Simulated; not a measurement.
**AlNi3: parallel and opposed starts**

Does AlNi3 prefer parallel or opposed moments?

Main program and level: unnamed code; LDA; plane-wave spin-polarised DFT, collinear, default PAW files, self-consistent single point.

## 1. Set-up

It takes space group P6_3/mmc (No. 194, hexagonal). Conventional cell: a = 5.009 Å, b = 5.009 Å, c = 4.040 Å, α = 90.00°, β = 90.00°, γ = 120.00°. Nearest to Al lie 12 Ni at 2.50 Å. Ni has 8 Ni at 2.47 to 2.54 Å and 4 Al at 2.50 Å nearest. Farther neighbours are not listed.

## 2. Start 1: ferro ++++++

A self-consistent run from these starting moments shows which magnetic state they lead to.

All moments start parallel, the simplest order.

input.yaml

```yaml
crystal:
  lattice:
    - [5.0091156652, 0.0, 0.0]
    - [-2.5045578326, 4.3380214166, 0.0]
    - [0.0, 0.0, 4.04025638]
  atoms:
    - { symbol: Al, position: [0.66666667, 0.33333333, 0.25] }
    - { symbol: Al, position: [0.33333333, 0.66666667, 0.75] }
    - { symbol: Ni, position: [0.32852, 0.16426, 0.75], spin: 1.0 }
    - { symbol: Ni, position: [0.83574, 0.16426, 0.75], spin: 1.0 }
    - { symbol: Ni, position: [0.83574, 0.67148, 0.75], spin: 1.0 }
    - { symbol: Ni, position: [0.67148, 0.83574, 0.25], spin: 1.0 }
    - { symbol: Ni, position: [0.16426, 0.83574, 0.25], spin: 1.0 }
    - { symbol: Ni, position: [0.16426, 0.32852, 0.25], spin: 1.0 }
magnetization:
  spin_polarized: true
kpoints:
  mp_grid: { grid: [8, 8, 8] }
hamiltonian:
  xc: lda
scf:
  occupations: { method: fermi_dirac, width: 0.1 }
checkpoint:
  write: ground.run
  compress: false
  write_wavefunctions: false
  write_every: 100000
```

Command:

```
> dft run input.yaml --threads 4 --pin off --max-ram 8192MiB --backend cpu --events-out ev --progress --plain --runs-dir out
```

Numbers of over 12 decimals in the logs are rounded to 6 here.

The log of the run:

```text
Engine: dft, aarch64-unknown-linux-gnu
Pseudopotentials: kind: paw
Pseudopotential: Al, paw, valence charge 3, recommended cutoff 420 eV (normal), Al.paw
Pseudopotential: Ni, paw, valence charge 18, recommended cutoff 420 eV (normal), Ni.paw
Functional definition: SPW92
  exchange = slater_x
  correlation = pw_c
Crystal: 8 atoms, lattice volume = 87.793 Å³
Basis set: ecut = 420 eV, 1687 PW (Γ)
Bands: 72, of which v1, the nominal top of the filled ones, is band 57 counted from 1 (56 counted from 0)
Symmetry: 24 space group operations
Space group: P63/mmc (ITA 194), of the structure as read, at distance tolerance 4.4e-5 Å
Magnetic group: BNS 194.263 (UNI 1493), of the structure as read, at distance tolerance 4.4e-5 Å
k-points: 50 of 512
Non-local potential: Al, projectors of the file, l = 0: 2, l = 1: 2, l = 2: 1
Non-local potential: Ni, projectors of the file, l = 0: 3, l = 1: 2, l = 2: 3, l = 3: 1
PAW form: soft (Blöchl's): semilocal exchange-correlation on the pseudo side does not see the compensation charge
PAW frozen core: Al, regenerated for the run's functional, and the local potential with it (the file was generated under x = pbe(κ = 0.804, μ = 0.219515), c = pbe(β = 0.066725))
PAW frozen core: Ni, regenerated for the run's functional, and the local potential with it (the file was generated under x = pbe(κ = 0.804, μ = 0.219515), c = pbe(β = 0.066725))
PAW one-centre angular grid: Al, 110 points (default); XC on 64 Gauss nodes
PAW one-centre angular grid: Ni, 590 points (default); XC on 64 Gauss nodes
Initial density: superposition of atomic densities (chi_scale 0.1, normalization cell)
Starting moments: Σ|m| = 6 μB on 6 of 8 sites
Initial wavefunctions: pseudopotential atomic-orbital guess
Functional: x = slater, c = lda
SCF iter   1: F=—  HF=-35664.326483 eV  |F-HF|=—  |Δ(HF+E_count)|=         —  Δρ=1.23e-1 (↑1.23e-1 ↓3.98e-2)  dr2=5.46e0  dr2_m=4.44e0  M=1.935 μB ∫|m|=2.243 μB  β_m=0.30  ethr=3.10e-3  ⟨swp⟩=5.2  Hψ=25686  notcnv=0  defer=95
Mixer restart at iter 1: flushing history
preconditioner: auto → Kerker (q_TF=auto, 2.850 Å⁻¹)  [metal: Δε(μ)=0.009 eV  Ē_g=7.789 eV  σ=0.100 eV  W_gap=0.02  n_scr=26 (ndim 8)  ℏωp=32.2 eV  f_vac=0.000  D(μ)=7.75/eV (n_scr^D=94)]
spin=Collinear: Kerker preconditioning applied to the charge; magnetization (m = ρ↑ − ρ↓) channel mixes plain (no charge-response kernel on spin).
SCF iter   2: F=—  HF=-35662.676878 eV  |F-HF|=—  |Δ(HF+E_count)|=    1.65e0  Δρ=7.48e-2 (↑5.09e-2 ↓7.48e-2)  dr2=7.96e-1  dr2_m=3.04e0  M=1.535 μB ∫|m|=1.814 μB  β_m=0.42  ethr=3.10e-3  ⟨swp⟩=2.1  Hψ=12067  notcnv=0  defer=388
SCF iter   3: F=—  HF=-35666.247476 eV  |F-HF|=—  |Δ(HF+E_count)|=    3.57e0  Δρ=5.96e-2 (↑3.41e-2 ↓5.96e-2)  dr2=8.93e-1  dr2_m=1.70e0  M=1.149 μB ∫|m|=1.395 μB  β_m=0.44  ethr=6.99e-4  ⟨swp⟩=2.1  Hψ=11475  notcnv=0  defer=397
SCF iter   4: F=—  HF=-35669.497031 eV  |F-HF|=—  |Δ(HF+E_count)|=    3.25e0  Δρ=3.61e-2 (↑9.88e-3 ↓3.61e-2)  dr2=8.64e-1  dr2_m=3.83e-1  M=0.517 μB ∫|m|=0.665 μB  β_m=0.69  ethr=6.99e-4  ⟨swp⟩=2.9  Hψ=12270  notcnv=0  defer=402
SCF iter   5: F=—  HF=-35669.660597 eV  |F-HF|=—  |Δ(HF+E_count)|=   1.64e-1  Δρ=1.03e-2 (↑1.02e-2 ↓1.03e-2)  dr2=1.68e-1  dr2_m=2.53e-4  M=0.015 μB ∫|m|=0.036 μB  β_m=0.84  ethr=6.99e-4  ⟨swp⟩=3.0  Hψ=12896  notcnv=0  defer=443
SCF iter   6: F=—  HF=-35669.757115 eV  |F-HF|=—  |Δ(HF+E_count)|=   9.65e-2  Δρ=4.35e-3 (↑4.35e-3 ↓3.47e-3)  dr2=2.86e-2  dr2_m=1.74e-4  M=0.029 μB ∫|m|=0.043 μB  β_m=0.92  ethr=1.48e-4  ⟨swp⟩=2.0  Hψ=11251  notcnv=0  defer=478
SCF iter   7: F=—  HF=-35669.760705 eV  |F-HF|=—  |Δ(HF+E_count)|=   3.59e-3  Δρ=8.79e-4 (↑8.79e-4 ↓5.30e-4)  dr2=1.15e-3  dr2_m=2.73e-5  M=0.011 μB ∫|m|=0.016 μB  β_m=0.96  ethr=2.51e-5  ⟨swp⟩=2.0  Hψ=10240  notcnv=0  defer=478
SCF iter   8: F=—  HF=-35669.760936 eV  |F-HF|=—  |Δ(HF+E_count)|=   2.30e-4  Δρ=3.59e-4 (↑3.59e-4 ↓2.82e-4)  dr2=2.59e-4  dr2_m=1.25e-6  M=0.002 μB ∫|m|=0.003 μB  β_m=0.98  ethr=1.01e-6  ⟨swp⟩=2.3  Hψ=9997  notcnv=0  defer=478
SCF iter   9: F=—  HF=-35669.760939 eV  |F-HF|=—  |Δ(HF+E_count)|=   3.40e-6  Δρ=1.29e-4 (↑1.29e-4 ↓1.16e-4)  dr2=3.79e-5  dr2_m=4.26e-8  M=0.000 μB ∫|m|=0.001 μB  β_m=0.99  ethr=2.27e-7  ⟨swp⟩=1.8  Hψ=8832  notcnv=0  defer=478
SCF iter  10: F=—  HF=-35669.760936 eV  |F-HF|=—  |Δ(HF+E_count)|=   3.06e-6  Δρ=7.60e-6 (↑6.74e-6 ↓7.60e-6)  dr2=1.53e-7  dr2_m=8.49e-10  M=0.000 μB ∫|m|=0.000 μB  β_m=0.98  ethr=3.32e-8  ⟨swp⟩=2.0  Hψ=9621  notcnv=0  defer=478
SCF iter  11: F=—  HF=-35669.760936 eV  |F-HF|=—  |Δ(HF+E_count)|=   3.23e-8  Δρ=4.18e-6 (↑4.18e-6 ↓1.47e-6)  dr2=1.89e-8  dr2_m=1.63e-9  M=0.000 μB ∫|m|=0.000 μB  β_m=0.99  ethr=1.34e-10  ⟨swp⟩=2.0  Hψ=12442  notcnv=0  defer=478
SCF iter  12: F=—  HF=-35669.760936 eV  |F-HF|=—  |Δ(HF+E_count)|=   3.55e-9  Δρ=1.64e-6 (↑1.64e-6 ↓7.43e-7)  dr2=3.38e-9  dr2_m=1.73e-10  M=0.000 μB ∫|m|=0.000 μB  β_m=0.99  ethr=1.66e-11  ⟨swp⟩=1.6  Hψ=8349  notcnv=0  defer=478
SCF iter  13: F=-35669.760936 eV  HF=-35669.760936 eV  |F-HF|=6.55e-11  |Δ(HF+E_count)|=    0.00e0  Δρ=1.78e-7 (↑1.78e-7 ↓1.62e-7)  dr2=7.62e-11  dr2_m=1.23e-13  M=0.000 μB ∫|m|=0.000 μB  ethr=2.96e-12  ⟨swp⟩=1.6  Hψ=17663  notcnv=0
SCF 1 converged in 13 iterations: F = -35669.760936 eV  dr2 = 7.62e-11
  greatest PAW one-centre occupation: 1.001 electrons in one spin orbital (limit 2), on the Ni atom at site 5 (counted from 0), in its partial waves of l = 1
WARN: the starting moments were not kept: the SCF closed with an absolute magnetisation of 2.0e-6 μB, where they sum to 6 μB in size (6 sites). That is at most 0.1 of that sum. Measured as dr2_m measures the in/out step, that magnetisation stands 1.6e-12 eV from none, at or under the dr2_threshold of 1.0e-7 eV: it is no larger than a step whose dr2_m would equal this threshold. The system may hold no moment; this SCF [...]
SCF converged after 13 iterations
Magnetization: 0.0000 μB (57.0000 up, 57.0000 down)
Absolute magnetization: 0.0000 μB (∫|ρ↑−ρ↓|, with the PAW one-centre terms)
Spin contamination: 0.0000 ħ² per cell (⟨S²⟩ above its minimum at these occupations)
Per-site moments (μB) at R_I (Å): [(-9.93132016716681e-9, 1.029820), (-9.931320693233933e-9, 1.029820), (3.263558633784138e-7, 1.018212), (3.2635586355249645e-7, 1.018212), (3.263558634523533e-7, 1.018212), (3.263558639929952e-7, 1.018212), (3.2635586420907436e-7, 1.018212), (3.2635586408595404e-7, 1.018212)]
Free energy (F): -35669.760936 eV
Harris-Foulkes:  -35669.760936 eV  (|F-HF|=6.55e-11)
Internal energy: -35669.492144 eV  (E = F + TS)
E sigma→0 (E₀):  -35669.626540 eV
Entropy (-TS):   -0.268791 eV (-33.599 meV/atom)
Fermi energy:    16.032739 eV
--- Per-component energies (eV) ---
  E_band       = -1827.164550
  E_kinetic    = 1763.354239
  E_local      = -23976.930703  (includes V_loc(G=0)·N_el)
  E_nonlocal   = 3856.320856
  E_hartree    = 10213.238114
  E_xc         = -592.777461
  E_vxc        = -724.143733  (∫ρ·V_xc dr)
  E_paw        = -10271.024119  (= ΣΔE_a)
  E_vpaw       = -3172.245765  (= ΣTr[D̂ρ^β])
  E_aug_tail   = 0.002605  (compensation charges beyond the density's cutoff)
  E_ewald      = -16664.391831
  E_core_change = 2.716156  (= ΣΔE_core)
  E_smearing   = -0.268791  (= −TS)
  E_closure    = 0.000000  (closes the sum)
  Σ components = -35669.760936   (vs F -35669.760936, Δ=0.00e0)
```

Run time: 12 s. Hardware: 4 threads of Arm Neoverse V2, shared host; peak memory 0.75 GiB; 47 s of CPU time.

The column dr2 measures how far the density is from self-consistency, as an energy; F and HF (Harris–Foulkes) agree once it is small.

The site moment vanishes on all atoms.

The run ends non-magnetic by the rule used here (no moment over 0.15 μB; the largest is 0.000).

## 3. Order 2, typed as antiferro ++−+−−

Now an order with opposed moments, at the same cutoff and smearing.

input.yaml, the sections that differ from step 2:

```yaml
crystal:
  lattice:
    - [5.0091156652, 0.0, 0.0]
    - [-2.5045578326, 4.3380214166, 0.0]
    - [0.0, 0.0, 4.04025638]
  atoms:
    - { symbol: Al, position: [0.66666667, 0.33333333, 0.25] }
    - { symbol: Al, position: [0.33333333, 0.66666667, 0.75] }
    - { symbol: Ni, position: [0.32852, 0.16426, 0.75], spin: 1.0 }
    - { symbol: Ni, position: [0.83574, 0.16426, 0.75], spin: 1.0 }
    - { symbol: Ni, position: [0.83574, 0.67148, 0.75], spin: -1.0 }
    - { symbol: Ni, position: [0.67148, 0.83574, 0.25], spin: 1.0 }
    - { symbol: Ni, position: [0.16426, 0.83574, 0.25], spin: -1.0 }
    - { symbol: Ni, position: [0.16426, 0.32852, 0.25], spin: -1.0 }
# magnetization, kpoints, hamiltonian, scf, checkpoint: as in step 2
```

The log of the run:

```text
[...]
Crystal: 8 atoms, lattice volume = 87.793 Å³
Basis set: ecut = 420 eV, 1687 PW (Γ)
Bands: 72, of which v1, the nominal top of the filled ones, is band 57 counted from 1 (56 counted from 0)
Symmetry: 2 space group operations
[...]
k-points: 170 of 512 (time reversal used)
[...]
Starting moments: Σ|m| = 6 μB on 6 of 8 sites
Starting magnetic order: altermagnet, d-wave, planar spin-momentum locking; spin-degenerate planes through Γ normal to [1 -1 0], [1 1 0] of the run's lattice
[...]
SCF iter   1: F=—  HF=-35664.653072 eV  |F-HF|=—  |Δ(HF+E_count)|=         —  Δρ=1.15e-1 (↑1.15e-1 ↓1.15e-1)  dr2=5.49e0  dr2_m=8.36e0  M=-0.001 μB ∫|m|=0.963 μB  β_m=0.30  ethr=3.10e-3  ⟨swp⟩=5.1  Hψ=87119  notcnv=0  defer=377
[...]
SCF iter  17: F=-35669.760936 eV  HF=-35669.760936 eV  |F-HF|=1.71e-8  |Δ(HF+E_count)|=  6.84e-10  Δρ=2.59e-6 (↑2.59e-6 ↓2.56e-6)  dr2=1.74e-8  dr2_m=9.06e-13  M=0.000 μB ∫|m|=0.000 μB  ethr=5.29e-12  ⟨swp⟩=1.6  Hψ=61550  notcnv=0
SCF 1 converged in 17 iterations: F = -35669.760936 eV  dr2 = 1.74e-8
[...]
SCF converged after 17 iterations
Magnetization: 0.0000 μB (57.0000 up, 57.0000 down)
Absolute magnetization: 0.0000 μB (∫|ρ↑−ρ↓|, with the PAW one-centre terms)
[...]
Per-site moments (μB) at R_I (Å): [(-1.164812916912207e-8, 1.029820), (-1.2378798063502796e-8, 1.029820), (1.6223163180573136e-7, 1.018212), (5.547863220918524e-7, 1.018212), (2.3295093080317578e-8, 1.018212), (3.191623731417541e-7, 1.018212), (-2.066271531825339e-7, 1.018212), (1.7595327173608247e-7, 1.018212)]
Free energy (F): -35669.760936 eV
[...]
Internal energy: -35669.492145 eV  (E = F + TS)
E sigma→0 (E₀):  -35669.626540 eV
Entropy (-TS):   -0.268791 eV (-33.599 meV/atom)
Fermi energy:    16.032733 eV
[...]
--- Band table (eV; the first three rows and the last of 340) ---
  k-point 0 ↑: bands = [... 53 lower, 15.7812, 15.9297, 16.0291, 16.0694, 16.8026, 16.8026, 17.0789, 18.0581, ... 11 higher]
  k-point 1 ↑: bands = [... 53 lower, 15.7163, 15.8914, 15.9731, 16.0649, 16.6839, 16.6839, 17.1092, 17.9738, ... 11 higher]
  k-point 2 ↑: bands = [... 53 lower, 15.6398, 15.6725, 15.9682, 16.0519, 16.3413, 16.3414, 17.0678, 17.6840, ... 11 higher]
  k-point 169 ↓: bands = [... 53 lower, 15.3786, 15.7074, 15.7074, 15.8395, 15.8395, 16.9796, 16.9796, 17.3991, ... 11 higher]
```

Run time: 4.7 min. Hardware: 4 threads; peak memory 2.2 GiB; 19 min of CPU time.

The site moment vanishes on all atoms.

The run ends non-magnetic by the rule used here (no moment over 0.15 μB; the largest is 0.000).

## 4. Summary of results

```yaml
lowest_state_found: non-magnetic
starts_that_kept_a_moment: 0 of 2
```

**Reading.** None of the 2 starts keeps a moment, so these runs find no magnetism at this level; orders in larger cells may still exist. The runs' energies spread over under 0.001 meV an atom.

Caveats: Only free energies at a smearing of 0.1 eV are compared; with states at the Fermi level the differences shift at zero width. Only 1 distinct end states were reached, which is no proof of the ground state: further patterns and wavevectors are not in the ranking. The cell is a computed entry of a database, at its computed volume; whether it is the phase that this substance takes at low temperature was not checked, so the results belong to this structure alone.

[Logs and program files are shortened in this print: banners, set-up blocks, solver, clock and traceback lines can be left out without a mark of their own.]

[Logs are printed without paths, hosts, clocks, repeated set-up lines and the standing remarks that a program may print on its own settings, such as how far it seeks lower states.]

[Hosts, paths, dates, database ids (printed as entryN), source tags and the programs' standing remarks are cut or masked in the printed files.]

[Where a cell is said to come from a database of computed structures, the database is the Materials Project.]
